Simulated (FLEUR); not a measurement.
**Magnetic state of MnFeAs from several starts**

Aim: find out whether MnFeAs carries moments, and which collinear order costs least.

Method: LDA (VWN); all-electron FLAPW, Dirac cores, scalar-relativistic bands, in FLEUR MaX-R8.1.

## (1) The starting structure

Symmetry: P4/nmm, No. 129, tetragonal system. The conventional cell has a = 3.743 Å, b = 3.743 Å, c = 5.995 Å, α = 90.00°, β = 90.00°, γ = 90.00°. Nearest to Mn lie 5 As at 2.50 to 2.68 Å and 4 Fe at 2.72 Å. Nearest to Fe lie 4 As at 2.41 Å and 4 Fe at 2.65 Å and 4 Mn at 2.72 Å. As has 4 Fe at 2.41 Å and 5 Mn at 2.50 to 2.68 Å nearest. Farther neighbours are not listed.

Coordinates:

```xyz
6
Lattice="3.7429 0.0000 0.0000 0.0000 3.7429 0.0000 0.0000 0.0000 5.9947" Properties=species:S:1:pos:R:3 pbc="T T T"
Mn    0.0000    1.8715    1.9741
Mn    1.8715    0.0000    4.0206
Fe    0.0000    0.0000    0.0000
Fe    1.8715    1.8715    0.0000
As    0.0000    1.8715    4.4720
As    1.8715    0.0000    1.5227
```

## (2) Run 1 (ferro ++++)

The parallel start comes first: it shows whether parallel moments hold.

inpgen writes inp.xml from crystal.txt; cutoffs, mixing, functional, smearing and local orbitals are then set in the file. The k list default-1 (kpts.xml, not shown) is a Γ-centred 8×8×8 mesh; where the ranks do not divide the number of points, some are split in two of half the weight.

inp.xml

```
<?xml version="1.0" encoding="UTF-8" standalone="no"?>
<fleurInput fleurInputVersion="0.39">
   <comment>
      MnFeAs
   </comment>
   <calculationSetup>
      <cutoffs Kmax="3.69" Gmax="11.1" GmaxXC="11.1" numbands="0"/>
      <scfLoop itmax="90" minDistance="0.00002" maxIterBroyd="15" imix="Anderson" alpha="0.05" precondParam="0.0" spinf="2.0" sdNocoIR="T"/>
      <coreElectrons ctail="T" frcor="F" kcrel="0" coretail_lmax="0"/>
      <xcFunctional name="vwn" relativisticCorrections="F"/>
      <magnetism jspins="2"/>
      <soc l_soc="F" theta="0.0" phi="0.0" spav="F"/>
      <expertModes spex="0" secvar="F"/>
      <geometryOptimization l_f="F" forcealpha="1.0" forcemix="BFGS" epsdisp="0.00001" epsforce="0.00001"/>
      <ldaU l_linMix="F" mixParam="0.05" spinf="1.0"/>
   </calculationSetup>
   <cell>
      <bzIntegration valenceElectrons="92.0" mode="hist" fermiSmearingEnergy="0.00110248">
         <kPointListSelection listName="default-1"/>
         <xi:include xmlns:xi="http://www.w3.org/2001/XInclude" href="kpts.xml"> </xi:include>
      </bzIntegration>
      <xi:include xmlns:xi="http://www.w3.org/2001/XInclude" href="sym.xml"> </xi:include>
      <bulkLattice scale="1.0">
         <bravaisMatrix>
            <row-1>    7.0730559117653398     0.0000000000000000     0.0000000000000000</row-1>
            <row-2>    0.0000000000000000     7.0730559117653398     0.0000000000000000</row-2>
            <row-3>    0.0000000000000000     0.0000000000000000    11.3283411991396186</row-3>
         </bravaisMatrix>
      </bulkLattice>
   </cell>
   <atomSpecies>
      <species name="Manganese 3.502" element="Mn" atomicNumber="25">
         <mtSphere radius="2.38" gridPoints="787" logIncrement="0.015"/>
         <atomicCutoffs lmax="8" lnonsphr="6"/>
         <electronConfig flipSpins="F">
            <coreConfig>(1s1/2) (2s1/2) (2p1/2) (2p3/2)</coreConfig>
            <valenceConfig>(3s1/2) (3p1/2) (3p3/2) (4s1/2) (3d3/2) (3d5/2)</valenceConfig>
            <stateOccupation state="(3d3/2)" spinUp="1.251" spinDown="0.749"/>
            <stateOccupation state="(3d5/2)" spinUp="3.0" spinDown="0.0"/>
         </electronConfig>
         <energyParameters s="4" p="4" d="3" f="4"/>
         <lo type="SCLO" l="0" n="3" eDeriv="0"/>
         <lo type="SCLO" l="1" n="3" eDeriv="0"/>
      </species>
      <species name="Iron (Fe) 2.801" element="Fe" atomicNumber="26">
         <mtSphere radius="2.22" gridPoints="735" logIncrement="0.017"/>
         <atomicCutoffs lmax="8" lnonsphr="6"/>
         <electronConfig flipSpins="F">
            <coreConfig>(1s1/2) (2s1/2) (2p1/2) (2p3/2)</coreConfig>
            <valenceConfig>(3s1/2) (3p1/2) (3p3/2) (4s1/2) (3d3/2) (3d5/2)</valenceConfig>
            <stateOccupation state="(3d3/2)" spinUp="1.4005" spinDown="0.9995"/>
            <stateOccupation state="(3d5/2)" spinUp="3.0" spinDown="0.6"/>
         </electronConfig>
         <energyParameters s="4" p="4" d="3" f="4"/>
         <lo type="SCLO" l="0" n="3" eDeriv="0"/>
         <lo type="SCLO" l="1" n="3" eDeriv="0"/>
      </species>
      <species name="Arsenic (As)" element="As" atomicNumber="33">
         <mtSphere radius="2.22" gridPoints="735" logIncrement="0.017"/>
         <atomicCutoffs lmax="8" lnonsphr="6"/>
         <electronConfig flipSpins="F">
            <coreConfig>(1s1/2) (2s1/2) (2p1/2) (2p3/2) (3s1/2) (3p1/2) (3p3/2)</coreConfig>
            <valenceConfig>(4s1/2) (3d3/2) (3d5/2) (4p1/2) (4p3/2)</valenceConfig>
            <stateOccupation state="(4p1/2)" spinUp="0.500000" spinDown="0.500000"/>
            <stateOccupation state="(4p3/2)" spinUp="1.000000" spinDown="1.000000"/>
         </electronConfig>
         <energyParameters s="4" p="4" d="3" f="4"/>
      </species>
   </atomSpecies>
   <atomGroups>
      <atomGroup species="Manganese 3.502">
         <relPos label="                   1">-1.000/4.000 1.000/4.000 .3293000000</relPos>
         <relPos label="                   2">1.000/4.000 -1.000/4.000 -.3293000000</relPos>
         <force calculate="T" relaxXYZ="TTT"/>
      </atomGroup>
      <atomGroup species="Iron (Fe) 2.801">
         <relPos label="                   3">-1.000/4.000 -1.000/4.000 .0000000000</relPos>
         <relPos label="                   4">1.000/4.000 1.000/4.000 .0000000000</relPos>
         <force calculate="T" relaxXYZ="TTT"/>
      </atomGroup>
      <atomGroup species="Arsenic (As)">
         <relPos label="                   5">-1.000/4.000 1.000/4.000 -.2540000000</relPos>
         <relPos label="                   6">1.000/4.000 -1.000/4.000 .2540000000</relPos>
         <force calculate="T" relaxXYZ="TTT"/>
      </atomGroup>
   </atomGroups>
   <output dos="F" band="F" slice="F">
      <bandDOS minEnergy="-.5*Htr" maxEnergy="0.5*Htr" sigma="0.015" storeEVData="T"/>
      <plotting iplot="0" polar="F">
         <plot TwoD="T" vec1="  1.0  0.0  0.0" vec2="  0.0  1.0  0.0" vec3="  0.0  0.0  1.0" zero="  0.0  0.0  0.0" file="plot"/>
      </plotting>
      <moessbauerParams electricFieldGradient="F" isomerShift="F" coreHyperfine="F" valenceHyperfine="F"/>
   </output>
</fleurInput>
```

crystal.txt

```
MnFeAs
&input film=F cartesian=F /
3.74290000000  0.00000000000  0.00000000000
0.00000000000  3.74290000000  0.00000000000
0.00000000000  0.00000000000  5.99470000000
1.8897261246
1.0 1.0 1.0

6
25 0.00000000000  0.50000000000  0.32930000000 : 3.502
25 0.50000000000  0.00000000000  0.67070000000 : 3.502
26 0.00000000000  0.00000000000  0.00000000000 : 2.801
26 0.50000000000  0.50000000000  0.00000000000 : 2.801
33 0.00000000000  0.50000000000  0.74600000000
33 0.50000000000  0.00000000000  0.25400000000

&kpt div1=8 div2=8 div3=8 gamma=T /
```

Run with:

```
> OMP_NUM_THREADS=1 inpgen -f crystal.txt > inpgen.log  # inp.xml is then edited as shown
> OMP_NUM_THREADS=1 mpirun -n 4 fleur_MPI > fleur.log
```

Log:

```text
Welcome to FLEUR        (www.flapw.de)
      MaX-Release 8.1          (www.max-centre.eu)

 ========== k-point set info ==========
 Selected k-point list: default-1
 k-point list type: mesh
 0 x 0 x 0
 Number of k points: 76

 ------------Calculation Setup---------------------------
 Number of MPI-tasks      :            4
 Number of PE/node        :            4
 Number of OMP-threads    :            1
 k-points in parallel     :            4
 pe's per k-point         :            1
 No of k-point loops      :           19
 Eigenvalue solver        :       lapack
 Number of basis functions:          528
 Approximate size of matrices (H+S) per k-point:         0.004 GB
 --------------------------------------------------------
 Iteration:     1   Distance:      29.70274657 me/bohr^3
 Iteration:     2   Distance:      14.79836141 me/bohr^3
 Iteration:     3   Distance:      13.58975961 me/bohr^3
 Iteration:     4   Distance:       9.92579186 me/bohr^3
 Iteration:     5   Distance:       8.96712096 me/bohr^3
 Iteration:     6   Distance:       5.38577123 me/bohr^3
 Iteration:     7   Distance:       5.27102779 me/bohr^3
 Iteration:     8   Distance:       5.58125445 me/bohr^3
 Iteration:     9   Distance:       6.32474815 me/bohr^3
 Iteration:    10   Distance:       6.48949224 me/bohr^3
[... 20 iterations left out ...]
 Iteration:    31   Distance:       0.00302154 me/bohr^3
 Iteration:    32   Distance:       0.00196011 me/bohr^3
 Iteration:    33   Distance:       0.00117334 me/bohr^3
 Iteration:    34   Distance:       0.00055194 me/bohr^3
 Iteration:    35   Distance:       0.00041649 me/bohr^3
 Iteration:    36   Distance:       0.00049331 me/bohr^3
 Iteration:    37   Distance:       0.00025547 me/bohr^3
 Iteration:    38   Distance:       0.00012407 me/bohr^3
 Iteration:    39   Distance:       0.00005859 me/bohr^3
 Iteration:    40   Distance:       0.00001767 me/bohr^3

 ********************************************************************
 Run finished successfully
 Stop message:
   all done
 ********************************************************************

--- out.xml (last complete iteration) ---
<iteration numberForCurrentRun="   40" overallNumber="   40">
         [... left out ...]
         <bandgap value="0.0020180957" units="eV"/>
         <sumValenceSingleParticleEnergies value="-67.7208431686" units="Htr"/>
         <FermiEnergy value="0.3523847440" units="Htr"/>
         <valenceDensity>
            <mtCharges spin="1">
               <mtCharge atomType="1" total="8.5144218" s="1.1527918" p="3.1409383" d="4.2075139" f="0.0108028"/>
               <mtCharge atomType="2" total="7.8347711" s="1.1414915" p="3.1560629" d="3.5241244" f="0.0106792"/>
               <mtCharge atomType="3" total="6.5231924" s="0.6379138" p="0.8555062" d="5.0132415" f="0.0130180"/>
            </mtCharges>
            <mtCharges spin="2">
               <mtCharge atomType="1" total="5.2596765" s="1.1304110" p="3.1299338" d="0.9869767" f="0.0101721"/>
               <mtCharge atomType="2" total="7.0167673" s="1.1451615" p="3.1635159" d="2.6965724" f="0.0095604"/>
               <mtCharge atomType="3" total="6.5829214" s="0.6327977" p="0.9288009" d="5.0090308" f="0.0100022"/>
            </mtCharges>
            <spinDependentCharge spin="1" total="50.0698852" interstitial="4.3251148" mtSpheres="45.7447704"/>
            <spinDependentCharge spin="2" total="41.9301148" interstitial="4.2113846" mtSpheres="37.7187302"/>
            <totalCharge value="92.0000000000"/>
         </valenceDensity>
         [... left out ...]
         <allElectronCharges>
            <spinDependentCharge spin="1" total="88.0698852" interstitial="4.3255355" mtSpheres="83.7443497"/>
            <spinDependentCharge spin="2" total="79.9301148" interstitial="4.2118063" mtSpheres="75.7183085"/>
            <totalCharge value="167.9999999858"/>
         </allElectronCharges>
         <magneticMomentsInMTSpheres units="muBohr">
            <globalMagMoment atomType="1" vec="0.00000   0.00000   3.25475"/>
            <localMagMoment atomType="1" vec="0.00000   0.00000   3.25475"/>
            <globalMagMoment atomType="2" vec="0.00000   0.00000   0.81800"/>
            <localMagMoment atomType="2" vec="0.00000   0.00000   0.81800"/>
            <globalMagMoment atomType="3" vec="0.00000   0.00000  -0.05973"/>
            <localMagMoment atomType="3" vec="0.00000   0.00000  -0.05973"/>
         </magneticMomentsInMTSpheres>
         <moessbauerParams unitsHFF="kG" unitsIS="e/bohr^3" unitsEFG="Htr/bohr^2">
         </moessbauerParams>
         <totalEnergy value="    -9370.4065668860" units="Htr">
            <sumOfEigenvalues value="    -5406.4015638805">
               <coreElectrons value="-5338.6807207119"/>
               <valenceElectrons value="-67.7208431686"/>
            </sumOfEigenvalues>
            <densityCoulombPotentialIntegral value="-14448.4209780885"/>
            <densityEffectivePotentialIntegral value="-14937.6014032309"/>
            <chargeDenXCDenIntegral value="-369.4665597491"/>
            <FockExchangeEnergyValence value="0.0000000000"/>
            <FockExchangeEnergyCore value="0.0000000000"/>
            <atomTypeDependentContributions atomType="1">
               <electronNucleiInteractionDifferentMTs value="2758.5054704448"/>
               <MadelungTerm value="-20.8750261998"/>
            </atomTypeDependentContributions>
            <atomTypeDependentContributions atomType="2">
               <electronNucleiInteractionDifferentMTs value="3037.2136493281"/>
               <MadelungTerm value="-21.1343587910"/>
            </atomTypeDependentContributions>
            <atomTypeDependentContributions atomType="3">
               <electronNucleiInteractionDifferentMTs value="5434.3182475891"/>
               <MadelungTerm value="-35.8826050902"/>
            </atomTypeDependentContributions>
            <tkbTimesEntropy value="0.0004726789"/>
            <freeEnergy value="-9370.4070395649"/>
            <extrapolationTo0K value="-9370.4068032254"/>
         </totalEnergy>
         <densityConvergence units="me/bohr^3">
            <chargeDensity spin="1" distance="0.0000097727"/>
            <chargeDensity spin="2" distance="0.0000124627"/>
            <overallChargeDensity distance="0.0000176718"/>
            <spinDensity distance="0.0000137608"/>
         </densityConvergence>
      </iteration>
```

It took 3.1 min on 4 MPI ranks of Arm Neoverse V1, shared host; peak memory 0.3 GiB.

Spin moment in the muffin-tin sphere by atom:

| atom | spin moment in the muffin-tin sphere (μB) |
| --- | --- |
| Mn1 | 3.25 |
| Mn2 | 3.25 |
| Fe3 | 0.82 |
| Fe4 | 0.82 |
| As5 | -0.06 |
| As6 | -0.06 |

Read from the output:

```yaml
free_energy: -254981.7652 eV
program_s_band_gap_on_this_mesh_in_a_metal_only_a_level_spacing: 0.002018 eV
magnetization: 8.140 μB
final_state: ferromagnetic, with opposed induced moments
```

After 40 cycles the largest moment stands at 3.25 μB.

## (3) Run 2 (antiferro +-+-)

An opposed order shows whether neighbours prefer unlike signs.

Edit inp.xml of step 2 so:

```diff
@@ -44,2 +44,15 @@
       </species>
+      <species name="Manganese -3.502" element="Mn" atomicNumber="25">
+         <mtSphere radius="2.38" gridPoints="787" logIncrement="0.015"/>
+         <atomicCutoffs lmax="8" lnonsphr="6"/>
+         <electronConfig flipSpins="F">
+            <coreConfig>(1s1/2) (2s1/2) (2p1/2) (2p3/2)</coreConfig>
+            <valenceConfig>(3s1/2) (3p1/2) (3p3/2) (4s1/2) (3d3/2) (3d5/2)</valenceConfig>
+            <stateOccupation state="(3d3/2)" spinUp="0.749" spinDown="1.251"/>
+            <stateOccupation state="(3d5/2)" spinUp="0.0" spinDown="3.0"/>
+         </electronConfig>
+         <energyParameters s="4" p="4" d="3" f="4"/>
+         <lo type="SCLO" l="0" n="3" eDeriv="0"/>
+         <lo type="SCLO" l="1" n="3" eDeriv="0"/>
+      </species>
       <species name="Iron (Fe) 2.801" element="Fe" atomicNumber="26">
@@ -52,2 +65,15 @@
             <stateOccupation state="(3d5/2)" spinUp="3.0" spinDown="0.6"/>
+         </electronConfig>
+         <energyParameters s="4" p="4" d="3" f="4"/>
+         <lo type="SCLO" l="0" n="3" eDeriv="0"/>
+         <lo type="SCLO" l="1" n="3" eDeriv="0"/>
+      </species>
+      <species name="Iron (Fe) -2.801" element="Fe" atomicNumber="26">
+         <mtSphere radius="2.22" gridPoints="735" logIncrement="0.017"/>
+         <atomicCutoffs lmax="8" lnonsphr="6"/>
+         <electronConfig flipSpins="F">
+            <coreConfig>(1s1/2) (2s1/2) (2p1/2) (2p3/2)</coreConfig>
+            <valenceConfig>(3s1/2) (3p1/2) (3p3/2) (4s1/2) (3d3/2) (3d5/2)</valenceConfig>
+            <stateOccupation state="(3d3/2)" spinUp="0.9995" spinDown="1.4005"/>
+            <stateOccupation state="(3d5/2)" spinUp="0.6" spinDown="3.0"/>
          </electronConfig>
@@ -71,4 +97,7 @@
       <atomGroup species="Manganese 3.502">
-         <relPos label="                   1">-1.000/4.000 1.000/4.000 .3293000000</relPos>
-         <relPos label="                   2">1.000/4.000 -1.000/4.000 -.3293000000</relPos>
+         <relPos label="                   1">.0000000000 1.000/2.000 .3293000000</relPos>
+         <force calculate="T" relaxXYZ="TTT"/>
+      </atomGroup>
+      <atomGroup species="Manganese -3.502">
+         <relPos label="                   2">1.000/2.000 .0000000000 -.3293000000</relPos>
          <force calculate="T" relaxXYZ="TTT"/>
@@ -76,4 +105,7 @@
       <atomGroup species="Iron (Fe) 2.801">
-         <relPos label="                   3">-1.000/4.000 -1.000/4.000 .0000000000</relPos>
-         <relPos label="                   4">1.000/4.000 1.000/4.000 .0000000000</relPos>
+         <relPos label="                   3">.0000000000 .0000000000 .0000000000</relPos>
+         <force calculate="T" relaxXYZ="TTT"/>
+      </atomGroup>
+      <atomGroup species="Iron (Fe) -2.801">
+         <relPos label="                   4">1.000/2.000 1.000/2.000 .0000000000</relPos>
          <force calculate="T" relaxXYZ="TTT"/>
@@ -81,4 +113,7 @@
       <atomGroup species="Arsenic (As)">
-         <relPos label="                   5">-1.000/4.000 1.000/4.000 -.2540000000</relPos>
-         <relPos label="                   6">1.000/4.000 -1.000/4.000 .2540000000</relPos>
+         <relPos label="                   5">.0000000000 1.000/2.000 -.2540000000</relPos>
+         <force calculate="T" relaxXYZ="TTT"/>
+      </atomGroup>
+      <atomGroup species="Arsenic (As)">
+         <relPos label="                   6">1.000/2.000 .0000000000 .2540000000</relPos>
          <force calculate="T" relaxXYZ="TTT"/>
```

Edit crystal.txt of step 2 so:

```diff
@@ -10,5 +10,5 @@
 25 0.00000000000  0.50000000000  0.32930000000 : 3.502
-25 0.50000000000  0.00000000000  0.67070000000 : 3.502
+25 0.50000000000  0.00000000000  0.67070000000 : -3.502
 26 0.00000000000  0.00000000000  0.00000000000 : 2.801
-26 0.50000000000  0.50000000000  0.00000000000 : 2.801
+26 0.50000000000  0.50000000000  0.00000000000 : -2.801
 33 0.00000000000  0.50000000000  0.74600000000
```

Log:

```text
[banner, memory and clock lines left out]
Welcome to FLEUR        (www.flapw.de)
      MaX-Release 8.1          (www.max-centre.eu)

 ========== k-point set info ==========
 Selected k-point list: default-1
 k-point list type: mesh
 0 x 0 x 0
 Number of k points: 128

 [... set-up left out ...]
 Iteration:     1   Distance:      27.10010125 me/bohr^3
 Iteration:     2   Distance:      13.58082866 me/bohr^3
 Iteration:     3   Distance:      13.56855682 me/bohr^3
 Iteration:     4   Distance:       8.33837540 me/bohr^3
 Iteration:     5   Distance:       8.37906700 me/bohr^3
 Iteration:     6   Distance:       4.37449083 me/bohr^3
 Iteration:     7   Distance:       4.27110250 me/bohr^3
 Iteration:     8   Distance:       3.79456794 me/bohr^3
[... lines left out ...]
[... 70 iterations left out ...]
[... lines left out ...]
 Iteration:    85   Distance:       0.00085826 me/bohr^3
 Iteration:    86   Distance:       0.00086855 me/bohr^3
 Iteration:    87   Distance:       0.00086129 me/bohr^3
 Iteration:    88   Distance:       0.00085800 me/bohr^3
 Iteration:    89   Distance:       0.00085723 me/bohr^3
 Iteration:    90   Distance:       0.00085806 me/bohr^3

 ********************************************************************
 Run finished successfully
 Stop message:
   all done
 ********************************************************************

--- out.xml (last complete iteration) ---
<iteration numberForCurrentRun="   90" overallNumber="   90">
         [... left out ...]
         <bandgap value="0.0000316389" units="eV"/>
         <sumValenceSingleParticleEnergies value="-67.7701775048" units="Htr"/>
         <FermiEnergy value="0.3577686529" units="Htr"/>
         [... left out ...]
         <magneticMomentsInMTSpheres units="muBohr">
            <globalMagMoment atomType="1" vec="0.00000   0.00000   3.28612"/>
            <globalMagMoment atomType="2" vec="0.00000   0.00000  -3.28611"/>
            <globalMagMoment atomType="3" vec="0.00000   0.00000   0.31572"/>
            <globalMagMoment atomType="4" vec="0.00000   0.00000  -0.31558"/>
            <globalMagMoment atomType="5" vec="0.00000   0.00000  -0.00621"/>
            <globalMagMoment atomType="6" vec="0.00000   0.00000   0.00621"/>
         </magneticMomentsInMTSpheres>
         [... left out ...]
         <totalEnergy value="    -9370.4058523969" units="Htr">
            <sumOfEigenvalues value="    -5406.4834776871">
               <coreElectrons value="-5338.7133001822"/>
               <valenceElectrons value="-67.7701775048"/>
            </sumOfEigenvalues>
         [... left out ...]
            <freeEnergy value="-9370.4068465976"/>
            <extrapolationTo0K value="-9370.4063494973"/>
         </totalEnergy>
         <densityConvergence units="me/bohr^3">
            <chargeDensity spin="1" distance="0.0004436117"/>
            <chargeDensity spin="2" distance="0.0004232110"/>
            <overallChargeDensity distance="0.0001246221"/>
            <spinDensity distance="0.0008580600"/>
         </densityConvergence>
      </iteration>
```

Wall time 25 min (4 MPI ranks); peak memory 0.56 GiB.

The run stopped without converging, so none of its numbers is a property of the system.

After 90 cycles the density distance stands at 8.6e-4 me/bohr³, above the threshold of 2e-05.

[end of part 1 of 3]

[Logs and program files are shortened in this print: banners, set-up blocks, solver, clock and traceback lines can be left out without a mark of their own.]

[Logs are printed without paths, hosts, clocks, repeated set-up lines and the standing remarks that a program may print on its own settings, such as how far it seeks lower states.]

[Hosts, paths, dates, database ids (printed as entryN), source tags and the programs' standing remarks are cut or masked in the printed files.]

[Where a cell is said to come from a database of computed structures, the database is the Materials Project.]
